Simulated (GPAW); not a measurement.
# Angle-resolved view of monolayer P, part 2 of 3

Wanted: the bands by layer, the work function or ionisation potential, and valence spectra of monolayer P.

GPAW 26.7.0; DFT, PBEsol, PAW datasets of GPAW, plane waves, scalar-relativistic.

So far, gap on the k-mesh (eV): step 2 (relaxation) 0.675.

## 3. Layer-resolved bands, DOS and potential

The main run: bands along the zone's path, the DOS and the planar potential.

Contents of run.py:

```python
import json
import numpy as np
from ase import Atoms
from ase.parallel import paropen
from gpaw import GPAW, PW, FermiDirac, Mixer, MixerDif, setup_paths

setup_paths.insert(0, '.')
atoms = Atoms(['P', 'P', 'P', 'P'],
              cell=[[4.3793, 0.0, 0.0], [0.0, 3.3164, 0.0], [0.0, 0.0, 17.130768]],
              scaled_positions=[[0.419407, -0.0, 0.561994], [0.080593, 0.5, 0.561994], [0.919407, 0.5, 0.438006], [0.580593, 0.0, 0.438006]],
              pbc=(True, True, True))
params = dict(mode=PW(420),
              xc='PBEsol',
              kpts={'size': (6, 8, 1), 'gamma': True},
              occupations=FermiDirac(0.02),
              nbands=-8,
              maxiter=200,
              txt='gs.txt',
              mixer=Mixer(0.05, 8, 80))
atoms.calc = calc = GPAW(**params)
atoms.get_potential_energy()
ef = calc.get_fermi_level()
nk, ns = len(calc.get_ibz_k_points()), calc.get_number_of_spins()
out = dict(free=atoms.get_potential_energy(force_consistent=True), ef=ef, nel=calc.get_number_of_electrons(), cell=atoms.cell[:], frac=atoms.get_scaled_positions(wrap=False),
           eig=[[calc.get_eigenvalues(k, s) for k in range(nk)] for s in range(ns)], forces=atoms.get_forces(apply_constraint=False))
out['v'] = calc.get_electrostatic_potential().mean(axis=(0, 1))
out['site_potential'] = calc.get_atomic_electrostatic_potentials()
dos = calc.dos(shift_fermi_level=False)
e = ef + np.arange(-30, 12, 0.05)
out['e'], out['dos'] = e - ef, dos.raw_dos(e, width=0.12)
kpts = [[0.5, 0.0, 0.0], [0.45, 0.0, 0.0], [0.4, 0.0, 0.0], [0.35, 0.0, 0.0], ..., [0.5, 0.035714, 0.0]]  # list cut here
bands = calc.fixed_density(kpts=kpts, symmetry='off', txt='bands.txt', convergence={'bands': -2})
out['band_e'] = [[bands.get_eigenvalues(k, s) for k in range(len(kpts))] for s in range(ns)]
bands.write('bands.gpw', mode='all')
with paropen('out.json', 'w') as f:
    json.dump(out, f, default=lambda a: a.tolist())
```

On the command line:

```bash
$ gpaw-setup -f PBEsol P > setup.log
$ OMP_NUM_THREADS=1 mpirun -n 2 gpaw python run.py > run.log
```

Numbers of over 12 decimals in the logs are rounded to 6 here.

Output:

```text
__  _  _
 | _ |_)|_||  |
 |__||  | ||/\| - 26.7.0

units:  Angstrom and eV
cores:  2
OpenMP: True

Versions:

Paths:
        _gpaw.cpython-312-x86_64-linux-gnu.so

Git-hashes:

OMP_NUM_THREADS: 1

Environment variables:
  GPAW_CPUPY:          False
  GPAW_DEBUG:          False
  GPAW_MPI_BACKEND:    cgpaw
  GPAW_MPI_OPTIONS:    None
  GPAW_NO_C_EXTENSION: False
  GPAW_NO_GPU_MPI:     False
  GPAW_TRACE:          False
  GPAW_USE_GPUS:       False

Input parameters:
  mode=PW(ecut=420.0),
  kpts=MonkhorstPack(size=(6, 8, 1), gamma=True),
  maxiter=200,
  mixer=Pulay(name='pulay', nmaxold=8, beta=0.05, weight=80, sigma=0.015, g_ss=None),
  nbands=-8,
  occupations=Occupations(name='fermi-dirac', width=0.02, fixmagmom=False),
  xc=XC(name='PBEsol')

Diagonalizing LCAO Hamiltonian
Converting LCAO to pw mode
   .----------.
  /|          |
 * |          |
 | |          |
 | |          |
 | |          |
 | |          |
 | |          |
 | |          |
 | |          |
 | P          |
 | |  P       |
 | |          |
 | |        P |
 | |   P      |
 | |          |
 | |          |
 | |          |
 | |          |
 | |          |
 | |          |
 | .----------.
 |/          /
 *----------*

Atoms  # Å, Bohr magnetons
|   | symbol |        x |        y |        z |    initial magnetic moments |
|---|--------|----------|----------|----------|-----------------------------|
| 0 |      P | 1.836709 | 0.000000 | 9.627389 | ( 0.0000,  0.0000,  0.0000) |
| 1 |      P | 0.352941 | 1.658200 | 9.627389 | ( 0.0000,  0.0000,  0.0000) |
| 2 |      P | 4.026359 | 1.658200 | 7.503379 | ( 0.0000,  0.0000,  0.0000) |
| 3 |      P | 2.542591 | 0.000000 | 7.503379 | ( 0.0000,  0.0000,  0.0000) |

Unit cell  # Å
| periodic |        x |        y |         z |   lengths |    angles |
|----------|----------|----------|-----------|-----------|-----------|
|      yes | 4.379300 | 0.000000 |  0.000000 |  4.379300 | 90.000000 |
|      yes | 0.000000 | 3.316400 |  0.000000 |  3.316400 | 90.000000 |
|      yes | 0.000000 | 0.000000 | 17.130768 | 17.130768 | 90.000000 |

Number of symmetries: 4
Symmetry operations  # r_c * U_cc + t_c -> r_c
|   | kind |            matrix            |
|---|------|------------------------------|
| 0 |  E   |  1, 0, 0,  0, 1, 0,  0, 0, 1 |
| 1 |  σ   |  1, 0, 0,  0,-1, 0,  0, 0, 1 |
| 2 |  C2  | -1, 0, 0,  0, 1, 0,  0, 0,-1 |
| 3 |  i   | -1, 0, 0,  0,-1, 0,  0, 0,-1 |

BZ-sampling:
  Number of BZ points: 48
  Number of IBZ points: 20

  Monkhorst-Pack size: [6, 8, 1]
  Monkhorst-Pack shift: [0.083333, 0.0625, 0.0]

K-points  # in reciprocal-cell coordinates
|     |                                coordinates |     weight |
|-----|--------------------------------------------|------------|
|   0 | (  0.00000000,   0.00000000,   0.00000000) | 0.02083333 |
|   1 | (  0.00000000,   0.12500000,   0.00000000) | 0.04166667 |
|   2 | (  0.00000000,   0.25000000,   0.00000000) | 0.04166667 |
|   3 | (  0.00000000,   0.37500000,   0.00000000) | 0.04166667 |
|   4 | (  0.00000000,   0.50000000,   0.00000000) | 0.02083333 |
|   5 | (  0.16666667,   0.00000000,   0.00000000) | 0.04166667 |
|   6 | (  0.16666667,   0.12500000,   0.00000000) | 0.08333333 |
|   7 | (  0.16666667,   0.25000000,   0.00000000) | 0.08333333 |
|   8 | (  0.16666667,   0.37500000,   0.00000000) | 0.08333333 |
|   9 | (  0.16666667,   0.50000000,   0.00000000) | 0.04166667 |
| ... |                                            |            |
|  19 | (  0.50000000,   0.50000000,   0.00000000) | 0.02083333 |

Plane wave coefficients: 4905
Cutoff: 420.0 eV

Spin-components: 1 (collinear spins)
Bands:           18
Projectors:      20
Spin-degeneracy: 2
Datatype:        complex128

  Storage: CPU
  Wave functions: 28_252_800 bytes (14_126_400 per core)
  Projectors: 28_252_800 bytes (14_126_400 per core)

Parallelization:
  kpt:    2
  domain: 1
  band:   1

Density:
  Valence electrons: 20.0
  Components: 1
  Grid points: [21 16 81]
  Charge: 0.0  # |e|

Potential:
  Grid points: [21 16 81]

species:
  P:
    name:    Phosphorus
    Z:       15.0
    valence: 5
    core:    10
    charge:  0.0  # [|e|]
    compensation charges:
      type: gauss
      rc: 0.30  # [Å]
      lmax: 2
    cutoffs:
      filter: 1.69  # [Å]
      core: 1.81  # [Å]
    projectors
    | kind |    occ | energy [eV] | rcut [Å] |
    |------|--------|-------------|----------|
    |   3s |  2.000 |     -13.916 |    0.953 |
    |   3p |  3.000 |      -5.479 |    0.953 |
    |    s |        |      13.296 |    0.953 |
    |    p |        |      21.732 |    0.953 |
    |    d |        |       0.000 |    0.953 |

    Using partial waves for P as LCAO basis

Reference energy: -37147.566971  # eV

eigensolver:
  PPCG
  Converge bands: occupied
  niter=2

density mixing:
  Pulay-Mixer
  Linear mixing parameters: 0.05
  Old densities: 8
  Fourier metric: weight=80, sigma=0.015

occupation numbers:
  Fermi-Dirac:
    width: 0.0200  # eV

poisson solver:
  ecut: 3360.0  # eV

xc functional:
  name: PBEsol with 2 nearest neighbor stencil

Initialization done in: 1.997 s

convergence criteria:
- Maximum [total energy] change in last 3 cyles: 0.0005 eV / valence electron
- Maximum integral of absolute [dens]ity change: 0.0001 electrons / valence electron
- Maximum integral of absolute [eigenst]ate change: 4e-08 eV^2 / valence electron
maximum number of iterations: 200

SCF iterations
|iter     |     time |      energy | eigst |  dens |
|---------|----------|-------------|-------|-------|
|iter:   1|          |  -22.790815 | +0.20 |       |
|iter:   2|          |  -22.834563 | -1.35 | -1.00 |
|iter:   3|          |  -22.696064 | -2.38 | -1.03 |
|iter:   4|          |  -22.685766 | -2.81 | -1.42 |
|iter:   5|          |  -22.682843 | -3.11 | -1.86 |
|iter:   6|          |  -22.681876c| -4.06 | -2.12 |
|iter:   7|          |  -22.681274c| -4.02 | -2.39 |
|iter:   8|          |  -22.681274c| -5.29 | -2.87 |
|iter:   9|          |  -22.681248c| -5.29 | -2.88 |
|iter:  10|          |  -22.681233c| -5.66 | -3.28 |
|iter:  11|          |  -22.681232c| -6.58 | -3.65 |
|iter:  12|          |  -22.681231c| -7.05 | -3.99 |
|iter:  13|          |  -22.681231c| -7.60c| -4.49c|

Converged in 13 steps
SCF loop duration: 20.139 s (1.549 s/step)
Energy contributions relative to reference atoms: (reference = -37147.566971)

Energy contributions:
  Kinetic:          23.255916
  Coulomb:         -22.567183
  Zero:             -0.086353
  External:          0.000000
  Xc:              -23.283612
  Entropy:          -0.000000
  Spinorbit:         0.000000
  ----------------------------
  Free energy:     -22.681231
  Extrapolated:    -22.681231

dipole moment: (0.000006, -17.980618, 0.000024)  # |e|*Ang

Fermi level: -1.194
Eigenvalues  # (at kpt = [0.000, 0.000, 0.000])
| band index |      eig [eV] | occ [0-2] |
|------------|---------------|-----------|
|          0 |       -16.781 |     2.000 |
|        ... |               |           |
|          2 |       -10.538 |     2.000 |
|          3 |        -7.384 |     2.000 |
|          4 |        -6.330 |     2.000 |
|          5 |        -5.985 |     2.000 |
|          6 |        -5.165 |     2.000 |
|          7 |        -3.469 |     2.000 |
|          8 |        -3.398 |     2.000 |
|          9 |        -1.532 |     2.000 |
|         10 |        -0.857 |     0.000 |
|         11 |        -0.193 |     0.000 |
|         12 |         1.015 |     0.000 |
|         13 |         1.866 |     0.000 |
|         14 |         2.875 |     0.000 |
|         15 |         2.905 |     0.000 |
|         16 |         4.015 |     0.000 |
|         17 |         4.575 |     0.000 |

Gap: 0.675 eV
Transition (v -> c):
  (s=0, k=0, n=9, [0.00, 0.00, 0.00]) -> (s=0, k=0, n=10, [0.00, 0.00, 0.00])
No difference between direct/indirect transitions

Forces  # eV/Ang
|        x |       y |        z |
|----------|---------|----------|
|  0.00045 | 0.00000 | -0.00420 |  # P    0
| -0.00044 | 0.00000 | -0.00420 |  # P    1
|  0.00044 | 0.00000 |  0.00420 |  # P    2
| -0.00045 | 0.00000 |  0.00420 |  # P    3

Force computation time: 0.168  # s
```

The job ended after 71 s (2 MPI ranks of Intel Xeon at 2.80GHz (Skylake/Cascade Lake), shared host; 2.3 min of CPU time).

Numbers from this step:

* free energy: -22.68 eV
* Fermi energy: -1.194 eV
* gap on the k-mesh: 0.6754 eV
* ionisation potential, upper face: 4.897 eV
* upper vacuum level less the lowest empty level (Kohn–Sham affinity): 4.222 eV
* ionisation potential, lower face: 4.897 eV

A(k,E), total over k along the path and E. Zero: valence-band maximum.

Values in eV⁻¹, 12 rows by 16 columns, each cell a mean:
```
2.23 1.22 1.06 1.30 1.27 0.85 1.19 1.20 1.73 1.99 1.28 0.56 1.79 2.21 2.32 2.31
1.67 1.89 1.22 0.80 1.05 0.54 1.75 1.48 1.49 1.11 1.62 1.50 0.64 0.49 1.16 1.77
0.56 0.99 1.59 1.24 0.80 1.50 1.30 2.28 1.86 1.11 0.18 0.16 0.11 0.11 0.16 0.36
0.25 0.40 0.37 1.30 1.04 0.44 0.44 0.31 0.37 0.19 0.10 0.10 0.08 0.09 0.15 0.19
0.98 0.84 1.04 0.51 0.51 0.85 0.58 0.19 0.19 0.25 0.28 0.28 0.19 0.25 1.19 1.32
0.99 0.99 1.43 1.15 0.79 0.88 1.12 0.96 1.21 1.67 1.64 1.63 1.62 1.65 0.84 0.79
2.03 1.58 0.67 0.94 1.11 0.70 1.19 2.11 1.49 0.32 0.21 0.21 0.39 0.73 0.60 1.25
1.83 1.59 1.05 0.79 0.43 0.72 0.97 1.00 1.34 1.07 0.19 0.16 1.06 1.46 1.82 2.57
0.31 0.96 1.68 1.49 1.68 1.03 0.68 0.66 0.58 1.08 1.33 0.98 0.94 0.21 1.13 0.26
0.07 0.14 0.43 1.02 1.51 1.95 1.58 1.37 1.48 1.68 2.25 2.47 0.45 0.91 0.61 0.08
0.04 0.09 0.67 0.86 0.75 0.89 0.34 0.14 0.14 0.28 0.37 0.54 1.54 1.03 0.08 0.04
0.02 0.48 0.37 0.10 0.09 0.21 0.45 0.05 0.05 0.07 0.08 0.09 0.15 0.10 0.04 0.02
```
Columns: k along the path (Å⁻¹) from 0 to 3.33; rows upwards: E (eV) from -7.36 to 3.46.

A(k,E), top over k along the path and E. Zero: valence-band maximum.

Values in eV⁻¹, 12 rows by 16 columns, each cell a mean:
```
0.310 0.125 0.082 0.108 0.110 0.086 0.151 0.244 0.351 0.345 0.175 0.109 0.325 0.330 0.403 0.335
0.234 0.275 0.142 0.088 0.090 0.066 0.269 0.202 0.182 0.142 0.318 0.335 0.132 0.065 0.119 0.235
0.076 0.139 0.271 0.191 0.169 0.251 0.171 0.263 0.207 0.116 0.033 0.032 0.021 0.017 0.021 0.049
0.029 0.052 0.071 0.295 0.245 0.088 0.054 0.039 0.044 0.026 0.020 0.020 0.016 0.015 0.020 0.022
0.096 0.115 0.207 0.104 0.112 0.196 0.126 0.030 0.030 0.048 0.062 0.063 0.039 0.040 0.141 0.128
0.101 0.180 0.203 0.150 0.127 0.146 0.211 0.194 0.236 0.358 0.381 0.385 0.364 0.280 0.108 0.079
0.220 0.176 0.067 0.116 0.130 0.091 0.160 0.320 0.239 0.059 0.043 0.043 0.076 0.133 0.119 0.133
0.317 0.136 0.075 0.056 0.043 0.081 0.104 0.108 0.168 0.142 0.027 0.023 0.141 0.258 0.346 0.425
0.059 0.185 0.221 0.171 0.157 0.102 0.074 0.064 0.052 0.132 0.160 0.112 0.113 0.029 0.092 0.039
0.012 0.023 0.059 0.123 0.186 0.223 0.163 0.109 0.113 0.141 0.234 0.271 0.049 0.074 0.048 0.011
0.006 0.013 0.104 0.153 0.131 0.115 0.032 0.012 0.012 0.025 0.038 0.059 0.154 0.088 0.009 0.006
0.003 0.064 0.053 0.016 0.014 0.025 0.051 0.005 0.005 0.007 0.009 0.010 0.016 0.010 0.004 0.003
```
Columns: k along the path (Å⁻¹) from 0 to 3.33; rows upwards: E (eV) from -7.36 to 3.46.

A(k,E), middle over k along the path and E. Zero: valence-band maximum.

Values in eV⁻¹, 12 rows by 16 columns, each cell a mean:
```
0.38 0.27 0.27 0.31 0.31 0.21 0.20 0.18 0.25 0.41 0.35 0.15 0.45 0.54 0.42 0.38
0.25 0.37 0.25 0.16 0.28 0.14 0.34 0.24 0.25 0.31 0.44 0.38 0.16 0.13 0.27 0.28
0.09 0.19 0.31 0.25 0.14 0.32 0.28 0.44 0.40 0.32 0.05 0.04 0.03 0.03 0.03 0.06
0.06 0.07 0.07 0.25 0.20 0.10 0.10 0.06 0.08 0.05 0.02 0.02 0.02 0.02 0.03 0.04
0.29 0.14 0.19 0.11 0.11 0.19 0.13 0.04 0.04 0.05 0.05 0.05 0.03 0.05 0.27 0.39
0.30 0.20 0.18 0.12 0.09 0.12 0.23 0.22 0.25 0.28 0.27 0.27 0.27 0.28 0.18 0.23
0.46 0.36 0.10 0.11 0.13 0.09 0.20 0.45 0.33 0.06 0.04 0.04 0.07 0.16 0.14 0.28
0.41 0.43 0.26 0.18 0.07 0.11 0.22 0.24 0.30 0.22 0.04 0.03 0.24 0.35 0.42 0.58
0.07 0.21 0.38 0.26 0.38 0.29 0.20 0.22 0.18 0.23 0.27 0.21 0.21 0.05 0.27 0.06
0.02 0.03 0.10 0.26 0.33 0.52 0.51 0.47 0.50 0.50 0.53 0.53 0.10 0.21 0.14 0.02
0.01 0.02 0.17 0.26 0.22 0.16 0.09 0.04 0.04 0.08 0.09 0.11 0.33 0.23 0.02 0.01
0.01 0.10 0.08 0.03 0.02 0.03 0.06 0.01 0.01 0.02 0.02 0.02 0.03 0.02 0.01 0.01
```
Columns: k along the path (Å⁻¹) from 0 to 3.33; rows upwards: E (eV) from -7.36 to 3.46.

Peaks of A(k,E) at the labelled points: for each region the eleven nearest the zero at most, each over 6 % of that point's highest, and the highest may be left out; weight and spread sum the levels within three half widths or 0.3 eV, so near peaks share levels. Peaks of the spectral function, the first 40 of 70 rows:

```
point  weight on  E (eV)  A (1/eV)  weight near the peak  rms spread of levels (eV)
    X      total   -3.16     3.682                     4                      0.246
    X      total   -2.68     3.696                     4                      0.246
    X      total   -1.02     3.281                     2                          0
    X      total    1.94     3.324                     2                          0
    X      total    3.32     4.376                     4                      0.145
    X      total    3.54     4.356                     4                      0.145
    X        top   -3.16     0.772                 0.586                      0.198
    X        top   -1.02     0.299                  0.18                          0
    X        top    1.94     0.466                  0.28                          0
    X        top    3.56     0.866                 0.647                      0.126
    X     middle   -3.16     0.838                 0.878                      0.245
    X     middle   -2.68     0.787                 0.878                      0.245
    X     middle   -1.02     1.051                 0.648                          0
    X     middle    1.94     0.469                 0.278                          0
    X     middle     3.3     0.752                 0.643                      0.144
    Γ      total   -5.84     1.704                     1                          0
    Γ      total   -4.78     2.137                     2                      0.173
    Γ      total   -4.48     2.161                     2                      0.173
    Γ      total   -3.64     1.796                     1                          0
    Γ      total    -1.9     3.169                     2                      0.036
    Γ      total       0     1.823                     1                          0
    Γ      total    0.68     1.916                     1                          0
    Γ      total    1.34     1.849                     1                          0
    Γ      total    2.54     1.788                     1                          0
    Γ      total     3.4     1.829                     1                          0
    Γ        top   -5.84     0.312                 0.188                          0
    Γ        top   -4.46     0.289                 0.242                      0.168
    Γ        top   -3.64      0.11                 0.051                          0
    Γ        top   -1.92     0.402                 0.252                      0.034
    Γ        top       0     0.397                 0.221                          0
    Γ        top    0.68     0.456                 0.255                          0
    Γ        top    1.32      0.22                 0.105                          0
    Γ        top    2.54     0.183                 0.099                          0
    Γ        top    3.42     0.118                 0.043                          0
    Γ     middle   -5.84     0.527                 0.317                          0
    Γ     middle    -4.8     0.547                 0.371                       0.13
    Γ     middle   -3.64     0.442                 0.259                          0
    Γ     middle    -1.9     0.319                 0.195                      0.035
    Γ     middle       0     0.435                 0.251                          0
    Γ     middle    0.68     0.296                 0.139                          0
```

[end of part 2 of 3]

[Logs are printed without paths, hosts, clocks, repeated set-up lines and the standing remarks that a program may print on its own settings, such as how far it seeks lower states.]

[Hosts, paths, dates, database ids (printed as entryN), source tags and the programs' standing remarks are cut or masked in the printed files.]

[Maps of the electrostatic potential energy from the unnamed code leave out the sawtooth potential of an applied field or a dipole correction, so their vacuum need not be flat; work functions include it.]
